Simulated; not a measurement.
# O_i (4-fold void) (−2) in a 72-atom cell of SnO2 (P4_2/mnm)

One charge state (−2) of a self-interstitial in SnO2 (P4_2/mnm), run in a cell of 72 host atoms with 1 O put in.

Calculated with an electronic-structure code; plane-wave PAW DFT, r2SCAN; relaxation and single points of a defect supercell at fixed charge in a uniform background.

## 1. The starting structure

The cell holds 73 atoms: 24 Sn and 49 O. Cell: a = 9.516 Å, b = 9.516 Å, c = 9.602 Å, α = 90.0°, β = 90.0°, γ = 90.0°. It derives from SnO2 (space group P4_2/mnm). Nearest the centre at fractional (0.000, 0.250, 0.750): O73 at 0.00 Å, O17 at 1.90 Å, O15 at 1.90 Å, O54 at 1.90 Å, O52 at 1.90 Å, Sn32 at 2.51 Å, Sn14 at 2.51 Å, Sn49 at 2.51 Å. The cell carries charge −2.

Known beforehand: the electronic dielectric constant, (4.60, 4.60, 4.91), and the static one, (13.48, 13.48, 10.42), from a response run on this crystal (DFPT, PBEsol) at that run's own cell.

The cell's shortest repeat is 9.5 Å.

The run is spin-polarised, with the moment locked to 2 μB.

## 2. Relaxing the atoms, r2SCAN

Each atom starts 0.05 Å or so off its site in a random direction: a symmetric start keeps its symmetry, and would miss off-centre moves and Jahn–Teller distortions. Forces are taken at one point at (¼, ¼, ¼). The cell holds 2 electrons more than the neutral one, with a uniform background that keeps it neutral on the whole. The moment is locked at 2 μB to get this spin state; other moments, where tried, are runs of their own.

Input file qm2_M2.relax/input.yaml:

```yaml
crystal:
  lattice:
    - [9.51550307, 0.0, 0.0]
    - [0.0, 9.51550307, 0.0]
    - [0.0, 0.0, 9.60204439]
  atoms:
    - { symbol: Sn, position: [0.25, 0.25, 0.16666667] }
    - { symbol: Sn, position: [0.0, 0.0, 0.0] }
    - { symbol: O, position: [0.09702862, 0.40297138, 0.16666667] }
    - { symbol: O, position: [0.40297138, 0.09702862, 0.16666667] }
    - { symbol: O, position: [0.15297138, 0.15297138, 0.0] }
    - { symbol: O, position: [0.34702862, 0.34702862, 0.0] }
    - { symbol: Sn, position: [0.25, 0.25, 0.5] }
    - { symbol: Sn, position: [0.0, 0.0, 0.33333333] }
    - { symbol: O, position: [0.09702862, 0.40297138, 0.5] }
    - { symbol: O, position: [0.40297138, 0.09702862, 0.5] }
    - { symbol: O, position: [0.15297138, 0.15297138, 0.33333333] }
    - { symbol: O, position: [0.34702862, 0.34702862, 0.33333333] }
    - { symbol: Sn, position: [0.25, 0.25, 0.83333333] }
    - { symbol: Sn, position: [0.0, 0.0, 0.66666667] }
    - { symbol: O, position: [0.09702862, 0.40297138, 0.83333333] }
    - { symbol: O, position: [0.40297138, 0.09702862, 0.83333333] }
    - { symbol: O, position: [0.15297138, 0.15297138, 0.66666667] }
    - { symbol: O, position: [0.34702862, 0.34702862, 0.66666667] }
    - { symbol: Sn, position: [0.25, 0.75, 0.16666667] }
    - { symbol: Sn, position: [0.0, 0.5, 0.0] }
    - { symbol: O, position: [0.09702862, 0.90297138, 0.16666667] }
    - { symbol: O, position: [0.40297138, 0.59702862, 0.16666667] }
    - { symbol: O, position: [0.15297138, 0.65297138, 0.0] }
    - { symbol: O, position: [0.34702862, 0.84702862, 0.0] }
    - { symbol: Sn, position: [0.25, 0.75, 0.5] }
    - { symbol: Sn, position: [0.0, 0.5, 0.33333333] }
    - { symbol: O, position: [0.09702862, 0.90297138, 0.5] }
    - { symbol: O, position: [0.40297138, 0.59702862, 0.5] }
    - { symbol: O, position: [0.15297138, 0.65297138, 0.33333333] }
    - { symbol: O, position: [0.34702862, 0.84702862, 0.33333333] }
    - { symbol: Sn, position: [0.25, 0.75, 0.83333333] }
    - { symbol: Sn, position: [0.0, 0.5, 0.66666667] }
    - { symbol: O, position: [0.09702862, 0.90297138, 0.83333333] }
    - { symbol: O, position: [0.40297138, 0.59702862, 0.83333333] }
    - { symbol: O, position: [0.15297138, 0.65297138, 0.66666667] }
    - { symbol: O, position: [0.34702862, 0.84702862, 0.66666667] }
    - { symbol: Sn, position: [0.75, 0.25, 0.16666667] }
    - { symbol: Sn, position: [0.5, 0.0, 0.0] }
    - { symbol: O, position: [0.59702862, 0.40297138, 0.16666667] }
    - { symbol: O, position: [0.90297138, 0.09702862, 0.16666667] }
    - { symbol: O, position: [0.65297138, 0.15297138, 0.0] }
    - { symbol: O, position: [0.84702862, 0.34702862, 0.0] }
    - { symbol: Sn, position: [0.75, 0.25, 0.5] }
    - { symbol: Sn, position: [0.5, 0.0, 0.33333333] }
    - { symbol: O, position: [0.59702862, 0.40297138, 0.5] }
    - { symbol: O, position: [0.90297138, 0.09702862, 0.5] }
    - { symbol: O, position: [0.65297138, 0.15297138, 0.33333333] }
    - { symbol: O, position: [0.84702862, 0.34702862, 0.33333333] }
    - { symbol: Sn, position: [0.75, 0.25, 0.83333333] }
    - { symbol: Sn, position: [0.5, 0.0, 0.66666667] }
    - { symbol: O, position: [0.59702862, 0.40297138, 0.83333333] }
    - { symbol: O, position: [0.90297138, 0.09702862, 0.83333333] }
    - { symbol: O, position: [0.65297138, 0.15297138, 0.66666667] }
    - { symbol: O, position: [0.84702862, 0.34702862, 0.66666667] }
    - { symbol: Sn, position: [0.75, 0.75, 0.16666667] }
    - { symbol: Sn, position: [0.5, 0.5, 0.0] }
    - { symbol: O, position: [0.59702862, 0.90297138, 0.16666667] }
    - { symbol: O, position: [0.90297138, 0.59702862, 0.16666667] }
    - { symbol: O, position: [0.65297138, 0.65297138, 0.0] }
    - { symbol: O, position: [0.84702862, 0.84702862, 0.0] }
    - { symbol: Sn, position: [0.75, 0.75, 0.5] }
    - { symbol: Sn, position: [0.5, 0.5, 0.33333333] }
    - { symbol: O, position: [0.59702862, 0.90297138, 0.5] }
    - { symbol: O, position: [0.90297138, 0.59702862, 0.5] }
    - { symbol: O, position: [0.65297138, 0.65297138, 0.33333333] }
    - { symbol: O, position: [0.84702862, 0.84702862, 0.33333333] }
    - { symbol: Sn, position: [0.75, 0.75, 0.83333333] }
    - { symbol: Sn, position: [0.5, 0.5, 0.66666667] }
    - { symbol: O, position: [0.59702862, 0.90297138, 0.83333333] }
    - { symbol: O, position: [0.90297138, 0.59702862, 0.83333333] }
    - { symbol: O, position: [0.65297138, 0.65297138, 0.66666667] }
    - { symbol: O, position: [0.84702862, 0.84702862, 0.66666667] }
    - { symbol: O, position: [0.0, 0.25, 0.75] }
  host:
    repeats: [2, 2, 3]
    atoms:
      - { symbol: Sn, position: [0.5, 0.5, 0.5] }
      - { symbol: Sn, position: [0.0, 0.0, 0.0] }
      - { symbol: O, position: [0.19405723, 0.80594277, 0.5] }
      - { symbol: O, position: [0.80594277, 0.19405723, 0.5] }
      - { symbol: O, position: [0.30594277, 0.30594277, 0.0] }
      - { symbol: O, position: [0.69405723, 0.69405723, 0.0] }
total_charge: -2
basis:
  ecutwfc: 500
  xc_grid: 2
hamiltonian:
  xc: r2scan
  pseudopotentials: { kind: paw, paw: { folder: soft_1 } }
kpoints:
  mp_grid: { grid: [1, 1, 1], shift: [0.25, 0.25, 0.25] }
magnetization:
  spin_polarized: true
  initial_magnetization: 2
  spin_locking: { lock_magnetization: hard }
scf:
  occupations: { method: fixed }
  max_iter: 80
output:
  forces: true
  charged_corrections:
    epsilon: [4.6, 4.6, 4.91]
    static_epsilon: [13.48, 13.48, 10.42]
    defect_position: [0.0, 0.25, 0.75]
relax:
  f_tol: 0.02
  max_steps: 80
  random_displacement: { amplitude: 0.05, seed: 4454 }
checkpoint:
  write: "../qm2_M2.relax.run"
  compress: false
  write_wavefunctions: true
  write_every: 100000
```

Started as:

```
$ dft run input.yaml --threads 4 --pin off --max-ram 15073MiB --backend cpu --events-out ev --progress --plain --runs-dir out
```

Numbers of over 12 decimals in the logs are rounded to 6 here.

What it wrote:

```text
[... repeated set-up lines and file paths are left out, and long positions are rounded to six places ...]
Warning: This run holds its total moment fixed (magnetization.spin_locking.lock_magnetization: hard) and mixes its density by anderson or broyden (scf.mixing.algorithm, typed or taken by auto). [...]
Engine: dft, aarch64-unknown-linux-gnu
Pseudopotentials: kind: paw
Pseudopotential: Sn, paw, valence charge 14, recommended cutoff 500 eV (meta_gga), soft_1/Sn.paw
Pseudopotential: O, paw, valence charge 6, recommended cutoff 500 eV (meta_gga), soft_1/O.paw
Functional definition: r2SCAN
  parameter k0 = 0.174
  parameter k1 = 0.065
  parameter a1 = 4.9479
  exchange = r2scan_x(k0 = k0, k1 = k1, a1 = a1)
  correlation = r2scan_c
Crystal: 73 atoms, lattice volume = 869.415 Å³
Basis set: ecut = 500 eV, 22119 PW (Γ), exchange–correlation on 144×144×144 points (8 copies of the dense FFT grid, shifted against one another)
Bands: 390, of which v1, the nominal top of the filled ones, is band 316 counted from 1 (315 counted from 0)
Symmetry: 1 space group operations
k-points: 1
Non-local potential: Sn, projectors of the file, l = 0: 2, l = 1: 2, l = 2: 2, l = 3: 1
Non-local potential: O, projectors of the file, l = 0: 2, l = 1: 2, l = 2: 1
PAW form: soft (Blöchl's): semilocal exchange-correlation on the pseudo side does not see the compensation charge
PAW frozen core: Sn, regenerated for the run's functional (the file was generated under x = pbe(κ = 0.804, μ = 0.219515), c = pbe(β = 0.066725))
PAW frozen core: O, regenerated for the run's functional (the file was generated under x = pbe(κ = 0.804, μ = 0.219515), c = pbe(β = 0.066725))
PAW one-centre angular grid: Sn, 590 points (default); XC on 160 Gauss nodes
PAW one-centre angular grid: O, 302 points (default); XC on 160 Gauss nodes
Initial density: superposition of atomic densities (chi_scale 0.1, normalization cell, long waves kept (reshape's long-wave potential 0.27 eV rms))
Starting moments: Σ|m| = 2 μB on 73 of 73 sites
Initial wavefunctions: pseudopotential atomic-orbital guess
Functional: x = r2scan, c = r2scan; τ floored in thin density (d = 2e-4 eV/Å³)
SCF iter   1: F=—  HF=-172765.241015 eV  |F-HF|=—  |Δ(HF+E_count)|=         —  Δρ=4.54e-2 (↑4.26e-2 ↓4.54e-2)  dr2=7.29e1  dr2_τ=1.72e0  dr2_m=4.40e-2  M=2.000 μB ∫|m|=2.019 μB  β_m=1.20  ethr=3.10e-3  ⟨swp⟩=4.0  Hψ=2507  notcnv=0  defer=140
preconditioner: auto → Resta (q_TF=auto, 2.587 Å⁻¹)  ε∞=3.3  [insulator: Δε(μ)=0.190 eV  Ē_g=21.039 eV  n_scr=250 (ndim 8)  ℏωp=31.7 eV  f_vac=0.000  ε∞_Penn≈3.3]
spin=Collinear: Resta preconditioning applied to the charge; magnetization (m = ρ↑ − ρ↓) channel mixes plain (no charge-response kernel on spin).
SCF iter   2: F=—  HF=-172763.419668 eV  |F-HF|=—  |Δ(HF+E_count)|=    1.82e0  Δρ=3.46e-2 (↑3.46e-2 ↓3.00e-2)  dr2=2.92e1  dr2_τ=6.23e-1  dr2_m=4.69e-1  M=2.000 μB ∫|m|=2.096 μB  β_m=1.20  ethr=3.10e-3  ⟨swp⟩=2.5  Hψ=1334  notcnv=0  defer=142  κ⁻¹=1.0e0(r=1)
SCF iter   3: F=—  HF=-172762.282320 eV  |F-HF|=—  |Δ(HF+E_count)|=    1.14e0  Δρ=2.30e-2 (↑2.30e-2 ↓2.16e-2)  dr2=9.77e0  dr2_τ=1.30e-1  dr2_m=5.89e-1  M=2.000 μB ∫|m|=2.146 μB  β_m=1.20  ethr=3.10e-3  ⟨swp⟩=2.5  Hψ=1151  notcnv=0  defer=141  κ⁻¹=4.6e-2(r=2)
SCF iter   4: F=—  HF=-172762.780783 eV  |F-HF|=—  |Δ(HF+E_count)|=   4.98e-1  Δρ=1.40e-2 (↑1.40e-2 ↓1.16e-2)  dr2=2.61e0  dr2_τ=5.37e-2  dr2_m=3.01e-1  M=2.000 μB ∫|m|=2.309 μB  β_m=1.20  ethr=1.55e-3  ⟨swp⟩=2.5  Hψ=1366  notcnv=0  defer=142  κ⁻¹=2.3e-2(r=3)
SCF iter   5: F=—  HF=-172763.733157 eV  |F-HF|=—  |Δ(HF+E_count)|=   9.52e-1  Δρ=7.93e-3 (↑7.93e-3 ↓6.87e-3)  dr2=9.32e-1  dr2_τ=2.31e-2  dr2_m=4.22e-2  M=2.000 μB ∫|m|=2.213 μB  β_m=1.20  ethr=4.13e-4  ⟨swp⟩=2.0  Hψ=1094  notcnv=0  defer=142  κ⁻¹=3.5e-3(r=4)
SCF iter   6: F=—  HF=-172764.100056 eV  |F-HF|=—  |Δ(HF+E_count)|=   3.67e-1  Δρ=2.84e-3 (↑2.77e-3 ↓2.84e-3)  dr2=1.10e-1  dr2_τ=3.78e-3  dr2_m=1.08e-2  M=2.000 μB ∫|m|=2.152 μB  β_m=1.20  ethr=1.47e-4  ⟨swp⟩=3.0  Hψ=1691  notcnv=0  defer=143  κ⁻¹=7.1e-4(r=5)
SCF iter   7: F=—  HF=-172764.137114 eV  |F-HF|=—  |Δ(HF+E_count)|=   3.71e-2  Δρ=1.22e-3 (↑1.22e-3 ↓1.04e-3)  dr2=1.52e-2  dr2_τ=6.63e-4  dr2_m=2.93e-3  M=2.000 μB ∫|m|=2.155 μB  β_m=1.20  ethr=1.74e-5  ⟨swp⟩=2.5  Hψ=943  notcnv=0  defer=144  κ⁻¹=1.6e-4(r=6)
SCF iter   8: F=—  HF=-172764.145247 eV  |F-HF|=—  |Δ(HF+E_count)|=   8.13e-3  Δρ=5.66e-4 (↑5.45e-4 ↓5.66e-4)  dr2=4.72e-3  dr2_τ=1.30e-4  dr2_m=2.13e-5  M=2.000 μB ∫|m|=2.161 μB  β_m=1.20  ethr=2.40e-6  ⟨swp⟩=2.5  Hψ=1261  notcnv=0  defer=144  κ⁻¹=1.6e-5(r=7)
SCF iter   9: F=—  HF=-172764.149202 eV  |F-HF|=—  |Δ(HF+E_count)|=   3.95e-3  Δρ=2.21e-4 (↑2.12e-4 ↓2.21e-4)  dr2=5.73e-4  dr2_τ=2.24e-5  dr2_m=1.02e-4  M=2.000 μB ∫|m|=2.163 μB  β_m=1.20  ethr=7.47e-7  ⟨swp⟩=2.0  Hψ=1135  notcnv=0  defer=144  κ⁻¹=3.7e-6(r=8)
SCF iter  10: F=—  HF=-172764.149560 eV  |F-HF|=—  |Δ(HF+E_count)|=   3.59e-4  Δρ=8.56e-5 (↑8.56e-5 ↓7.89e-5)  dr2=1.26e-4  dr2_τ=2.80e-6  dr2_m=6.65e-6  M=2.000 μB ∫|m|=2.162 μB  β_m=1.20  ethr=9.07e-8  ⟨swp⟩=2.0  Hψ=1155  notcnv=0  defer=144  κ⁻¹=4.5e-6(r=8)
SCF iter  11: F=—  HF=-172764.149588 eV  |F-HF|=—  |Δ(HF+E_count)|=   2.77e-5  Δρ=3.57e-5 (↑3.32e-5 ↓3.57e-5)  dr2=2.41e-5  dr2_τ=5.00e-7  dr2_m=5.42e-7  M=2.000 μB ∫|m|=2.161 μB  β_m=1.20  ethr=2.00e-8  ⟨swp⟩=2.0  Hψ=1273  notcnv=0  defer=144  κ⁻¹=2.0e-6(r=8)
SCF iter  12: F=-172764.149608 eV  HF=-172764.149606 eV  |F-HF|=1.74e-6  |Δ(HF+E_count)|=   1.79e-5  Δρ=1.39e-5 (↑1.39e-5 ↓1.32e-5)  dr2=3.18e-6  dr2_τ=7.87e-8  dr2_m=6.89e-8  M=2.000 μB ∫|m|=2.161 μB  ethr=1.58e-9  ⟨swp⟩=4.0  Hψ=2331  notcnv=0
SCF 1 converged in 12 iterations: F = -172764.149608 eV  dr2 = 3.18e-6
  greatest PAW one-centre occupation: 0.996 electrons in one spin orbital (limit 2), on the Sn atom at site 31 (counted from 0), in its partial waves of l = 2
relax step   1: F+E_penalty+E_count = -172764.14960775 eV  Δ(F+E_penalty+E_count) = +0.000e0 eV  max|allowed force component| = 4.415e0 eV/Å  Δτ_max = 0.0000 Å  (12 SCF iters, dr2 threshold 1.00e-5 eV, accepted)
[... the SCF cycles and remarks between the steps are left out from here to the last step ...]
relax step   2: F+E_penalty+E_count = -172767.83869992 eV  Δ(F+E_penalty+E_count) = -3.689e0 eV  max|allowed force component| = 1.883e0 eV/Å  Δτ_max = 0.1949 Å  (9 SCF iters, dr2 threshold 1.00e-4 eV, accepted)
relax step   3: F+E_penalty+E_count = -172769.74772521 eV  Δ(F+E_penalty+E_count) = -1.909e0 eV  max|allowed force component| = 1.627e0 eV/Å  Δτ_max = 0.1973 Å  (9 SCF iters, dr2 threshold 1.00e-4 eV, accepted)
[...]
SCF iter   3: F=—  HF=-172771.022545 eV  |F-HF|=—  |Δ(HF+E_count)|=   3.25e-5  Δρ=1.13e-4 (↑1.10e-4 ↓1.13e-4)  dr2=1.49e-4  dr2_τ=3.48e-6  dr2_m=1.17e-7  M=2.000 μB ∫|m|=2.187 μB  β_m=1.20  ethr=4.58e-8  ⟨swp⟩=2.0  Hψ=791  notcnv=0  defer=139  κ⁻¹=8.3e-3(r=2)
SCF iter   4: F=—  HF=-172771.022590 eV  |F-HF|=—  |Δ(HF+E_count)|=   4.46e-5  Δρ=2.77e-5 (↑2.72e-5 ↓2.77e-5)  dr2=1.53e-5  dr2_τ=3.06e-7  dr2_m=6.80e-7  M=2.000 μB ∫|m|=2.187 μB  β_m=1.20  ethr=2.36e-8  ⟨swp⟩=2.0  Hψ=1201  notcnv=0  defer=139  κ⁻¹=1.9e-3(r=3)
SCF iter   5: F=—  HF=-172771.023684 eV  |F-HF|=—  |Δ(HF+E_count)|=   1.09e-3  Δρ=1.55e-5 (↑1.45e-5 ↓1.55e-5)  dr2=6.35e-6  dr2_τ=5.78e-8  dr2_m=3.69e-8  M=2.000 μB ∫|m|=2.187 μB  β_m=1.20  ethr=2.42e-9  ⟨swp⟩=2.0  Hψ=950  notcnv=0  defer=139  κ⁻¹=4.6e-4(r=4)
SCF iter   6: F=—  HF=-172771.023684 eV  |F-HF|=—  |Δ(HF+E_count)|=   6.83e-7  Δρ=8.75e-6 (↑7.16e-6 ↓8.75e-6)  dr2=1.22e-6  dr2_τ=3.28e-8  dr2_m=7.84e-8  M=2.000 μB ∫|m|=2.187 μB  β_m=1.20  ethr=1.00e-9  ⟨swp⟩=2.0  Hψ=1121  notcnv=0  defer=139  κ⁻¹=1.5e-4(r=5)
SCF iter   7: F=—  HF=-172771.023685 eV  |F-HF|=—  |Δ(HF+E_count)|=   1.99e-7  Δρ=4.87e-6 (↑4.72e-6 ↓4.87e-6)  dr2=4.41e-7  dr2_τ=8.23e-9  dr2_m=3.72e-9  M=2.000 μB ∫|m|=2.187 μB  β_m=1.20  ethr=1.93e-10  ⟨swp⟩=2.0  Hψ=1001  notcnv=0  defer=139  κ⁻¹=7.4e-5(r=6)
SCF iter   8: F=-172771.023685 eV  HF=-172771.023685 eV  |F-HF|=5.98e-8  |Δ(HF+E_count)|=   1.47e-7  Δρ=1.83e-6 (↑1.79e-6 ↓1.83e-6)  dr2=4.25e-8  dr2_τ=1.50e-9  dr2_m=9.59e-10  M=2.000 μB ∫|m|=2.187 μB  ethr=1.58e-11  ⟨swp⟩=3.0  Hψ=2685  notcnv=0
SCF 11 converged in 8 iterations: F = -172771.023685 eV  dr2 = 4.25e-8
relax step  11: F+E_penalty+E_count = -172771.02368487 eV  Δ(F+E_penalty+E_count) = -2.102e-4 eV  max|allowed force component| = 1.414e-2 eV/Å  Δτ_max = 0.0109 Å  (8 SCF iters, accepted)
NSCF: frozen V_eff on 1 k-points
the band table was solved once a step of the walk had ended and its energy, with any forces and stress, was formed, with the checks that follow a solve (3341 applications of the Hamiltonian). They found nothing against the state; [...]
iter 1 solved again at ethr=6.78e-12 eV; its pass at ethr=3.10e-3 eV (dr2=4.29e-8 eV) is discarded
SCF iter   1: F=—  HF=-172771.023685 eV  |F-HF|=—  |Δ(HF+E_count)|=         —  Δρ=1.84e-6 (↑1.79e-6 ↓1.84e-6)  dr2=4.26e-8  dr2_τ=1.50e-9  dr2_m=9.57e-10  M=2.000 μB ∫|m|=2.187 μB  β_m=1.20  ethr=6.78e-12  ⟨swp⟩=1.0  Hψ=2168  notcnv=0
SCF iter   2: F=-172771.023685 eV  HF=-172771.023685 eV  |F-HF|=3.47e-8  |Δ(HF+E_count)|=   3.08e-8  Δρ=1.32e-6 (↑1.32e-6 ↓1.32e-6)  dr2=2.44e-8  dr2_τ=7.00e-10  dr2_m=1.34e-11  M=2.000 μB ∫|m|=2.187 μB  ethr=6.74e-12  ⟨swp⟩=3.0  Hψ=1568  notcnv=0
SCF 12 converged in 2 iterations: F = -172771.023685 eV  dr2 = 2.44e-8
NSCF: frozen V_eff on 1 k-points
the band table was solved once a step of the walk had ended and its energy, with any forces and stress, was formed, with the checks that follow a solve (2433 applications of the Hamiltonian). They found nothing against the state; [...]
SCF converged after 2 iterations
Stability not checked: this state was not tested for a lower state beside it, because the mixer in use, unlike msr1, does not test its closes by its own steps (another_mixer; see scf.mixing.algorithm and scf.lower_state_search)
Magnetization: 2.0000 μB (317.0000 up, 315.0000 down)
Absolute magnetization: 2.1726 μB (∫|ρ↑−ρ↓|, with the PAW one-centre terms)
Spin contamination: 0.0103 ħ² per cell (⟨S²⟩ above its minimum at these occupations)
Per-site moments (μB) at R_I (Å): [(0.00727095, 0.845169), (0.00637626, 0.841923), (0.00678073, 0.850577), [... 70 left out ...]
Free energy (F): -172771.023685 eV
Harris-Foulkes:  -172771.023685 eV  (|F-HF|=3.47e-8)
Internal energy: -172771.023685 eV  (E = F + TS)
E sigma→0 (E₀):  -172771.023685 eV
Fermi energy:    11.881118 (↑ 11.881118, ↓ 9.239255) eV
--- Per-component energies (eV) ---
  E_band       = -1827.729371
  E_kinetic    = 12466.595633
  E_local      = -38136.040523  (includes V_loc(G=0)·N_el)
  E_nonlocal   = 6034.760815
  E_hartree    = 17402.203582
  E_xc         = -6251.143556
  E_vxc        = -7048.777987  (∫ρ·V_xc dr)
  E_paw        = -113685.490050  (= ΣΔE_a)
  E_vpaw       = -10390.409971  (= ΣTr[D̂ρ^β])
  E_aug_tail   = 0.015232  (compensation charges beyond the density's cutoff)
  E_vtau       = 441.719215  (kinetic-family band-sum trace: ∫τ·v_τ [+ j·A + Jᵃ·Aᵃ] dr)
  E_ewald      = -50618.007411
  E_core_change = 16.082594  (= ΣΔE_core)
  E_smearing   = -0.000000  (= −TS)
  E_closure    = 0.000000  (closes the sum)
  E_deformation_potential = -35.543703  (in the stress; not in F)
  Σ components = -172771.023685   (vs F -172771.023685, Δ=0.00e0)
--- Forces (eV/Å), atoms counted from 1 ---
  atom   1  Sn    -0.00164982    -0.00066063     0.00070687
  atom   2  Sn     0.00075480    -0.00042825     0.00273427
  [... 10 atoms left out ...]
  atom  13  Sn     0.01409815     0.00096831     0.00385181
  atom  14  Sn    -0.00278443    -0.00960358    -0.00611058
  atom  15  O     -0.00295265    -0.00682195    -0.00032128
  [... 1 atom left out ...]
  atom  17  O      0.00095206     0.00258548     0.00301199
  [... 14 atoms left out ...]
  atom  32  Sn    -0.00501895     0.00494040    -0.01021925
  [... 9 atoms left out ...]
  atom  42  O      0.00177546     0.00188013    -0.00093212
  [... 6 atoms left out ...]
  atom  49  Sn    -0.00455720     0.00125550    -0.00040930
  [... 2 atoms left out ...]
  atom  52  O      0.00400732     0.00343305    -0.00347388
  [... 1 atom left out ...]
  atom  54  O      0.00445567    -0.00221866    -0.00046316
  [... 18 atoms left out ...]
  atom  73  O      0.00092646    -0.00272153    -0.00205920
  max |Σ_I F_I| component: 2.50e-3 eV/Å
--- Charged-cell corrections in eV (Makov–Payne, q = -2.000 e, ε = [13.480, 13.480, 10.420]) ---
  F (periodic)     = -172771.023685  (uncorrected; the corrections below are reported, never added to it)
  E_corr1          = +0.687518  (monopole, q²α_M/2ε̄L, of the cell on which ε is isotropic)
  F Makov-Payne    = -172770.336167  (F + E_corr1; no measured alignment; for a localised charge, not one spread in a band: unchecked)
  no potential alignment in this run, which stands beside a crystal: run the host's input off dft write-host-input, and read the two finished runs by dft place-levels (neither reads a slab, a wire or a sheet, whose cell leaves a vacuum)
--- Band table (eV) ---
  k-point 0 ↑: bands = ["-12.6263", "-12.6036", "-12.5745", "-12.5279", [... 382 left out ...] "21.0130", "21.0712", "21.1356", "21.2132"]
  k-point 0 ↓: bands = ["-12.6144", "-12.5921", "-12.5632", "-12.5143", [... 382 left out ...] "21.0560", "21.1178", "21.1826", "21.2587"]
--- Relaxed structure (11 steps of the walk, 11 accepted, 0 SCFs on fresh bases) ---
  F+E_penalty+E_count = -172771.02368487 eV   max|allowed force component| = 1.414e-2 eV/Å
  atoms:
    - { symbol: Sn, position: [0.247261, 0.250153, 0.167942] }
    - { symbol: Sn, position: [-0.003624, -0.000221, 0.001248] }
    [... 10 atoms left out ...]
    - { symbol: Sn, position: [0.243861, 0.253981, 0.836542] }
    - { symbol: Sn, position: [0.004573, 0.007502, 0.667904] }
    - { symbol: O, position: [0.110251, 0.428819, 0.845221] }
    [... 1 atom left out ...]
    - { symbol: O, position: [0.210870, 0.078097, 0.620351] }
    [... 14 atoms left out ...]
    - { symbol: Sn, position: [0.001461, 0.495903, 0.671369] }
    [... 9 atoms left out ...]
    - { symbol: O, position: [0.848614, 0.348104, -0.000905] }
    [... 6 atoms left out ...]
    - { symbol: Sn, position: [0.747734, 0.248106, 0.834779] }
    [... 2 atoms left out ...]
    - { symbol: O, position: [0.881766, 0.080498, 0.840363] }
    [... 1 atom left out ...]
    - { symbol: O, position: [0.838782, 0.353381, 0.669445] }
    [... 18 atoms left out ...]
    - { symbol: O, position: [0.075571, 0.214004, 0.714909] }
```

Run time: 11 min. Hardware: 4 threads of Arm Neoverse V2, shared host; peak memory 4.9 GiB; 44 min of CPU time.

(Continued in part 2 of 2.)

[Logs are printed without paths, hosts, clocks, repeated set-up lines and the standing remarks that a program may print on its own settings, such as how far it seeks lower states.]

[Hosts, paths, dates, database ids (printed as entryN), source tags and the programs' standing remarks are cut or masked in the printed files.]

[A defect's name tells the site on which it was built; relaxed atoms can leave that site.]

[For some hosts the program warned that the k-mesh of the response run may be too coarse for force constants and the static dielectric constant; such warnings are not shown here.]
